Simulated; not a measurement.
# The (110) face of SnP (12-atom slab): surface electronic structure, part 4 of 4

How far below the vacuum do the levels of the (110) face of SnP (12-atom slab) lie, and where along the normal do they sit?

DFT, PBEsol, plane-wave PAW, default files, scalar-relativistic (the session's first sound run).

So far, work function, upper face (eV): step 3 (relaxing the atoms, PBEsol) 4.29; step 4 (layer-resolved bands, DOS and potential, PBEsol) 4.24; step 5 (with spin–orbit coupling, PBEsol spin-orbit) 4.25.

## Step 6: Spin texture

Level of this step: DFT, PBEsol, plane-wave PAW, default files, with spin-orbit coupling.

With spinors each state has a spin direction, which spin-resolved photoemission measures; a small grid round the zone centre shows its winding.

input.yaml

```yaml
crystal:
  lattice:
    - [4.0283523617, 0.0, 0.0]
    - [-3.6433160961, 4.0099089546, 0.0]
    - [0.0, 0.0, 26.5446303936]
  atoms:
    - { symbol: P, position: [0.8742256631, 0.4371128316, 0.7537837332] }
    - { symbol: Sn, position: [0.9963707094, 0.9981853547, 0.7507354753] }
    - { symbol: P, position: [0.8584623356, 0.9292311678, 0.6521059788] }
    - { symbol: Sn, position: [0.9821673423, 0.4910836711, 0.6550404195] }
    - { symbol: P, position: [0.856, 0.428, 0.551025877] }
    - { symbol: Sn, position: [1.0, 1.0, 0.551025877] }
    - { symbol: P, position: [0.856, 0.928, 0.448974123] }
    - { symbol: Sn, position: [1.0, 0.5, 0.448974123] }
    - { symbol: P, position: [0.8584623356, 0.4292311678, 0.3478940212] }
    - { symbol: Sn, position: [0.9821673423, 0.9910836711, 0.3449595805] }
    - { symbol: P, position: [0.8742256631, 0.9371128316, 0.2462162668] }
    - { symbol: Sn, position: [0.9963707094, 0.4981853547, 0.2492645247] }
kpoints:
  mp_grid: { grid: [10, 10, 1] }
  band_path:
    path:
      - [-0.2564529, -0.023338, 0.0]
      - [-0.1923397, -0.0813232, 0.0]
      - [-0.1282264, -0.1393084, 0.0]
      - [-0.0641132, -0.1972936, 0.0]
      - [0.0, -0.2552787, 0.0]
      - [0.0641132, -0.3132639, 0.0]
      # [... 73 more points ...]
      - [0.1923397, 0.0813232, 0.0]
      - [0.2564529, 0.023338, 0.0]
    npoints: 1
scf:
  occupations: { method: fermi_dirac, width: 0.02 }
  n_extra_bands: 30
hamiltonian:
  xc: pbesol
  pseudopotentials: { kind: paw_fr }
output:
  forces: true
  write_potential: true
  volumetric_format: []
  fatbands: true
magnetization:
  noncollinear: true
  spin_orbit: true
```

On the command line:

```
dft run input.yaml --threads 4 --pin off --max-ram 14336MiB --backend cpu --events-out ev --progress --plain --runs-dir out
```

Numbers of over 12 decimals in the logs are rounded to 6 here.

The log of the run:

```text
[...]
Crystal: 12 atoms, lattice volume = 428.784 Å³
Basis set: ecut = 420 eV, 8369 PW (Γ), exchange–correlation on 54×80×360 points (8 copies of the dense FFT grid, shifted against one another)
Bands: 144, of which v1, the nominal top of the filled ones, is band 114 counted from 1 (113 counted from 0)
Symmetry: 4 space group operations + 4 with time reversal
[...]
k-points: 31 of 100 (time reversal used)
Projection manifold: j_resolved (fully-relativistic pseudo-atomic orbitals)
[...]
SCF iter   1: F=—  HF=-40152.315320 eV  |F-HF|=—  |Δ(HF+E_count)|=         —  Δρ=2.39e-2  dr2=4.76e0  dr2_m=0.00e0 (ungated)  ethr=3.10e-3  |M|=0.00e0 ∫|m|=0.00e0 μB  |m|>n=0.0e0 m-floor=0.0e0 τ_xc=0.0e0  β_m=1.00  ⟨swp⟩=8.7  Hψ=23991  notcnv=0  defer=195
[...]
SCF iter   9: F=-40151.008438 eV  HF=-40151.008438 eV  |F-HF|=4.05e-8  |Δ(HF+E_count)|=   5.14e-7  Δρ=3.04e-6  dr2=8.18e-8  dr2_m=0.00e0 (ungated)  ethr=8.77e-11  |M|=0.00e0 ∫|m|=0.00e0 μB  |m|>n=0.0e0 m-floor=0.0e0 τ_xc=0.0e0  ⟨swp⟩=21.9  Hψ=47521  notcnv=0
SCF 1 converged in 9 iterations: F = -40151.008438 eV  dr2 = 8.18e-8
[...]
SCF converged after 9 iterations
Magnetization: |M| = 0.0000 μB,  M = (+0.0000, +0.0000, +0.0000) μB
Absolute magnetization: 0.0000 μB (∫|m|)
  site 0: m = (+0.0000, +0.0000, +0.0000) μB, |m| = 0.0000 μB  (R = 1.08 Å)
  site 1: m = (+0.0000, +0.0000, +0.0000) μB, |m| = 0.0000 μB  (R = 1.08 Å)
  site 2: m = (+0.0000, +0.0000, +0.0000) μB, |m| = 0.0000 μB  (R = 1.08 Å)
  site 3: m = (+0.0000, +0.0000, +0.0000) μB, |m| = 0.0000 μB  (R = 1.08 Å)
  site 4: m = (+0.0000, +0.0000, +0.0000) μB, |m| = 0.0000 μB  (R = 1.05 Å)
  site 5: m = (+0.0000, +0.0000, +0.0000) μB, |m| = 0.0000 μB  (R = 1.05 Å)
  site 6: m = (+0.0000, +0.0000, +0.0000) μB, |m| = 0.0000 μB  (R = 1.05 Å)
  site 7: m = (+0.0000, +0.0000, +0.0000) μB, |m| = 0.0000 μB  (R = 1.05 Å)
  site 8: m = (+0.0000, +0.0000, +0.0000) μB, |m| = 0.0000 μB  (R = 1.08 Å)
  site 9: m = (+0.0000, +0.0000, +0.0000) μB, |m| = 0.0000 μB  (R = 1.08 Å)
  site 10: m = (+0.0000, +0.0000, +0.0000) μB, |m| = 0.0000 μB  (R = 1.08 Å)
  site 11: m = (+0.0000, +0.0000, +0.0000) μB, |m| = 0.0000 μB  (R = 1.08 Å)
Free energy (F): -40151.008438 eV
[...]
Internal energy: -40151.001816 eV  (E = F + TS)
E sigma→0 (E₀):  -40151.005127 eV
Entropy (-TS):   -0.006622 eV (-0.552 meV/atom)
Fermi energy:    4.413688 eV
[...]
--- Forces (eV/Å), atoms counted from 1 ---
  atom   1  P      0.02018544     0.01834005     0.08284224
  atom   2  Sn    -0.02262053    -0.02055252    -0.05289207
  atom   3  P     -0.01147471    -0.01042567     0.01331884
  atom   4  Sn     0.02409200     0.02188947    -0.04158516
  atom   5  P      0.23697537     0.21531067    -0.13370367
  atom   6  Sn    -0.24716483    -0.22456859    -0.14313121
  atom   7  P      0.23697537     0.21531067     0.13370367
  atom   8  Sn    -0.24716483    -0.22456859     0.14313121
  atom   9  P     -0.01147471    -0.01042567    -0.01331884
  atom  10  Sn     0.02409200     0.02188947     0.04158516
  atom  11  P      0.02018544     0.01834005    -0.08284224
  atom  12  Sn    -0.02262053    -0.02055252     0.05289207
  max |Σ_I F_I| component: 1.45e-5 eV/Å
--- Band table (eV; the first three rows and the last of 31) ---
  k-point 0: bands = [... 110 lower, 3.0881, 3.0881, 3.3813, 3.3813, 3.7771, 3.7771, 4.5659, 4.5659, ... 26 higher]
  k-point 1: bands = [... 110 lower, 3.1701, 3.2050, 3.7676, 3.8036, 3.8766, 3.8835, 4.6608, 4.6833, ... 26 higher]
  k-point 2: bands = [... 110 lower, 3.3275, 3.3300, 4.1567, 4.2136, 4.4738, 4.5380, 4.9557, 5.0006, ... 26 higher]
  k-point 30: bands = [... 110 lower, 2.0528, 2.0528, 2.6304, 2.6304, 3.5274, 3.5274, 4.4250, 4.4250, ... 26 higher]
```

Wall time 23 min (4 threads of Arm Neoverse V1, shared host); peak memory 6.2 GiB; 1.5 h of CPU time.

Band 111 along the map's middle row and column:

```
kx (1/Å)  ky (1/Å)  E (eV)  <σx>  <σy>   <σz>
    0.00     -0.40   -0.98  0.00  0.00  -0.99
    0.00     -0.30   -1.10  0.00  0.00   0.98
   -0.40      0.00   -0.99  0.00  0.00   0.99
   -0.30      0.00   -1.12  0.00  0.00   0.99
    0.30      0.00   -1.12  0.00  0.00  -0.99
    0.40      0.00   -0.99  0.00  0.00  -0.99
    0.00      0.30   -1.10  0.00  0.00  -0.98
    0.00      0.40   -0.98  0.00  0.00   0.99
```

Over the map, band 111 has a mean tangential spin of +0.00, a mean radial spin of +0.00 and a mean |σz| of 0.98, mostly out of the plane. Bands are counted by energy, so a crossing mixes characters, and in degenerate pairs only the sum is defined.

## Step 7: Another try

In this try the input is made faulty on purpose, to show what that does.

This step: DFT, PBEsol, plane-wave PAW, default files, scalar-relativistic; changed: crystal.lattice = [[7.6124826, 0.0, 0.0], [-6.88486952, 7.57762961, 0.0], [0.0, 0.0, 50.16208087]], scf.max_iter = 60.

The cell differs from the one that the last finished run ended in (a 4.028 → 7.612 Å, b 5.418 → 10.238 Å, c 26.545 → 50.162 Å).

input.yaml

```yaml
crystal:
  lattice:
    - [7.6124826, 0.0, 0.0]
    - [-6.88486952, 7.57762961, 0.0]
    - [0.0, 0.0, 50.16208087]
  atoms:
    - { symbol: P, position: [0.8742256631, 0.4371128316, 0.7537837332] }
    - { symbol: Sn, position: [0.9963707094, 0.9981853547, 0.7507354753] }
    - { symbol: P, position: [0.8584623356, 0.9292311678, 0.6521059788] }
    - { symbol: Sn, position: [0.9821673423, 0.4910836711, 0.6550404195] }
    - { symbol: P, position: [0.856, 0.428, 0.551025877] }
    - { symbol: Sn, position: [1.0, 1.0, 0.551025877] }
    - { symbol: P, position: [0.856, 0.928, 0.448974123] }
    - { symbol: Sn, position: [1.0, 0.5, 0.448974123] }
    - { symbol: P, position: [0.8584623356, 0.4292311678, 0.3478940212] }
    - { symbol: Sn, position: [0.9821673423, 0.9910836711, 0.3449595805] }
    - { symbol: P, position: [0.8742256631, 0.9371128316, 0.2462162668] }
    - { symbol: Sn, position: [0.9963707094, 0.4981853547, 0.2492645247] }
kpoints:
  mp_grid: { grid: [10, 10, 1] }
scf:
  occupations: { method: fermi_dirac, width: 0.02 }
  n_extra_bands: 15
  max_iter: 60
hamiltonian:
  xc: pbesol
  pseudopotentials: { kind: paw }
output:
  forces: true
  write_potential: true
  volumetric_format: []
  dos:
    projected: true
    de: 0.05
    e_range: [-30, 12]
    method: { smearing: { sigma: 0.12, scheme: gaussian } }
```

The log of the run:

```text
scf.n_extra_bands = 15 over 57 filled bands (N_el = 114.0): the run solves 72 bands
Engine: dft, aarch64-unknown-linux-gnu
Pseudopotentials: kind: paw
Pseudopotential: P, paw, valence charge 5, recommended cutoff 420 eV (normal), P.paw
Pseudopotential: Sn, paw, valence charge 14, recommended cutoff 420 eV (normal), Sn.paw
Functional definition: PBEsol
  exchange = pbesol_x
  correlation = pbesol_c
Crystal: 12 atoms, lattice volume = 2893.578 Å³
Basis set: ecut = 420 eV, 56605 PW (Γ), exchange–correlation on 108×144×720 points (8 copies of the dense FFT grid, shifted against one another)
Bands: 72, of which v1, the nominal top of the filled ones, is band 57 counted from 1 (56 counted from 0)
Symmetry: 4 space group operations
Space group: Aem2 (ITA 39), of the structure as read, at distance tolerance 1.4e-4 Å
k-points: 31 of 100 (time reversal used)
Non-local potential: P, projectors of the file, l = 0: 2, l = 1: 2, l = 2: 2
Non-local potential: Sn, projectors of the file, l = 0: 2, l = 1: 2, l = 2: 2, l = 3: 2
PAW form: soft (Blöchl's): semilocal exchange-correlation on the pseudo side does not see the compensation charge
PAW frozen core: P, regenerated for the run's functional, and the local potential with it (the file was generated under x = pbe(κ = 0.804, μ = 0.219515), c = pbe(β = 0.066725))
PAW frozen core: Sn, regenerated for the run's functional, and the local potential with it (the file was generated under x = pbe(κ = 0.804, μ = 0.219515), c = pbe(β = 0.066725))
PAW one-centre angular grid: P, 110 points (default); XC on 64 Gauss nodes
PAW one-centre angular grid: Sn, 590 points (default); XC on 64 Gauss nodes
Initial density: superposition of atomic densities (neutral atoms: chi_scale 0, normalization atom), corrected by the library's trained network
Initial wavefunctions: pseudopotential atomic-orbital guess
Functional: x = pbesol(κ = 0.804, μ = 0.123457), c = pbesol(β = 0.046)
SCF iter   1: F=—  HF=-40099.534751 eV  |F-HF|=—  |Δ(HF+E_count)|=         —  Δρ=2.31e-2  dr2=1.22e2  ethr=1.77e-3  ⟨swp⟩=4.0  Hψ=6262  notcnv=0
preconditioner: auto → LDOS  [metal: Δε(μ)=0.000 eV  Ē_g=2.832 eV  σ=0.020 eV  W_gap=0.00  n_scr=180 (ndim 8)  ℏωp=4.5 eV  f_vac=0.591  D(μ)=182.38/eV (n_scr^D=1878)  β→1.0]
SCF iter   2: F=—  HF=-40114.308718 eV  |F-HF|=—  |Δ(HF+E_count)|=    1.48e1  Δρ=4.43e-2  dr2=4.12e2  ethr=1.77e-3  ⟨swp⟩=5.7  Hψ=7520  notcnv=0  recentre
SCF iter   3: F=—  HF=-40121.405505 eV  |F-HF|=—  |Δ(HF+E_count)|=    7.10e0  Δρ=3.07e-2  dr2=1.05e3  ethr=1.77e-3  ⟨swp⟩=5.0  Hψ=6065  notcnv=0  defer=107
SCF iter   4: F=—  HF=-40095.731765 eV  |F-HF|=—  |Δ(HF+E_count)|=    2.57e1  Δρ=2.33e-2  dr2=1.15e2  ethr=1.77e-3  ⟨swp⟩=10.1  Hψ=7790  notcnv=0  defer=3
SCF iter   5: F=—  HF=-40091.854043 eV  |F-HF|=—  |Δ(HF+E_count)|=    3.88e0  Δρ=1.98e-2  dr2=1.31e2  ethr=1.77e-3  ⟨swp⟩=8.6  Hψ=5921  notcnv=0  defer=3
SCF iter   6: F=—  HF=-40089.814617 eV  |F-HF|=—  |Δ(HF+E_count)|=    2.04e0  Δρ=1.36e-2  dr2=5.94e1  ethr=1.77e-3  ⟨swp⟩=7.4  Hψ=6369  notcnv=0  defer=6
SCF iter   7: F=—  HF=-40089.417666 eV  |F-HF|=—  |Δ(HF+E_count)|=   3.97e-1  Δρ=9.72e-3  dr2=2.83e1  ethr=1.77e-3  ⟨swp⟩=3.5  Hψ=3412  notcnv=0  defer=2
SCF iter   8: F=—  HF=-40089.566341 eV  |F-HF|=—  |Δ(HF+E_count)|=   1.49e-1  Δρ=1.18e-2  dr2=5.02e1  ethr=1.77e-3  ⟨swp⟩=2.6  Hψ=3068  notcnv=0  defer=3
SCF iter   9: F=—  HF=-40089.298556 eV  |F-HF|=—  |Δ(HF+E_count)|=   2.68e-1  Δρ=6.72e-3  dr2=8.17e0  ethr=1.77e-3  ⟨swp⟩=2.0  Hψ=2751  notcnv=0
SCF iter  10: F=—  HF=-40089.382717 eV  |F-HF|=—  |Δ(HF+E_count)|=   8.42e-2  Δρ=7.89e-3  dr2=2.45e1  ethr=1.77e-3  ⟨swp⟩=7.6  Hψ=6220  notcnv=0  defer=17  recentre
SCF iter  11: F=—  HF=-40089.233398 eV  |F-HF|=—  |Δ(HF+E_count)|=   1.49e-1  Δρ=3.45e-3  dr2=3.27e0  ethr=1.77e-3  ⟨swp⟩=1.5  Hψ=2417  notcnv=0
SCF iter  12: F=—  HF=-40089.353034 eV  |F-HF|=—  |Δ(HF+E_count)|=   1.20e-1  Δρ=6.77e-3  dr2=1.68e1  ethr=1.77e-3  ⟨swp⟩=2.9  Hψ=2907  notcnv=0  defer=4  recentre
SCF iter  13: F=—  HF=-40089.214150 eV  |F-HF|=—  |Δ(HF+E_count)|=   1.39e-1  Δρ=3.11e-3  dr2=1.64e0  ethr=1.77e-3  ⟨swp⟩=3.6  Hψ=3061  notcnv=0  defer=5
SCF iter  14: F=—  HF=-40089.186329 eV  |F-HF|=—  |Δ(HF+E_count)|=   2.78e-2  Δρ=1.28e-3  dr2=8.79e-1  ethr=1.44e-3  ⟨swp⟩=1.8  Hψ=2449  notcnv=0  defer=1
SCF iter  15: F=—  HF=-40089.183005 eV  |F-HF|=—  |Δ(HF+E_count)|=   3.32e-3  Δρ=5.57e-4  dr2=6.87e-2  ethr=7.71e-4  ⟨swp⟩=1.9  Hψ=2392  notcnv=0  defer=1
```

Run time: 4.9 min. Hardware: 4 threads; peak memory 7.6 GiB.

Residual by cycle:

cycle, log10 residual and a bar from the least value:
```
        1        2.1 ##########################
        2        2.6 ##############################
        4        2.1 ##########################
        5        2.1 ##########################
        6        1.8 #######################
        7        1.5 #####################
        9        0.9 ################
       10        1.4 ####################
       11        0.5 #############
       12        1.2 ###################
       14       -0.1 #########
       15       -1.2
```

The run was cut off at its time limit.

After 15 cycles the residual stands at 0.069.

The fault put into the input: a lattice typed in bohr (crystal.lattice).

## Step 8: Summary of results

- work function: 4.24 eV

The Fermi level of the (110) face of SnP (12-atom slab) lies 4.24 eV below the vacuum. These regions are too coarse for a count of the upper face's surface states. At 21.2 eV the valence spectrum has its highest listed peaks within 10.8 eV at 1.9 eV (P 3p), 2.6 eV (P 3p), 3.2 eV (Sn 5p), 4.0 eV (Sn 5p) and 10.4 eV (Sn 5p). At 1486.7 eV the valence spectrum has its highest listed peaks within 13 eV at 1.9 eV (mixed, Sn 5p leading), 2.6 eV (mixed, Sn 5p leading), 6.9 eV (Sn 5s), 7.5 eV (Sn 5s) and 10.4 eV (P 3s), and the deeper Sn 4d line at 21.4 eV is higher still (without the spin–orbit splitting that a measurement shows). The shell named is the one with most of the intensity, cross sections included, not always the one with most states there. In the main run, from 1486.7 eV towards hard X-rays the Sn 5s share grows by 10 points, as its cross section falls more slowly with photon energy than those of the shells it gains on. With spin-orbit coupling on, the work function stays within 0.02 eV. Semilocal functionals put filled localised shells such as Sn 4d too near the top of the filled states. The slab's own atoms span 13.5 Å, so bulk bands appear as a few quantum-well levels, and states of the two faces can mix.

[Logs are printed without paths, hosts, clocks, repeated set-up lines and the standing remarks that a program may print on its own settings, such as how far it seeks lower states.]

[Hosts, paths, dates, database ids (printed as entryN), source tags and the programs' standing remarks are cut or masked in the printed files.]

[Maps of the electrostatic potential energy from the program leave out the sawtooth potential of an applied field or a dipole correction, so their vacuum need not be flat; work functions include it.]
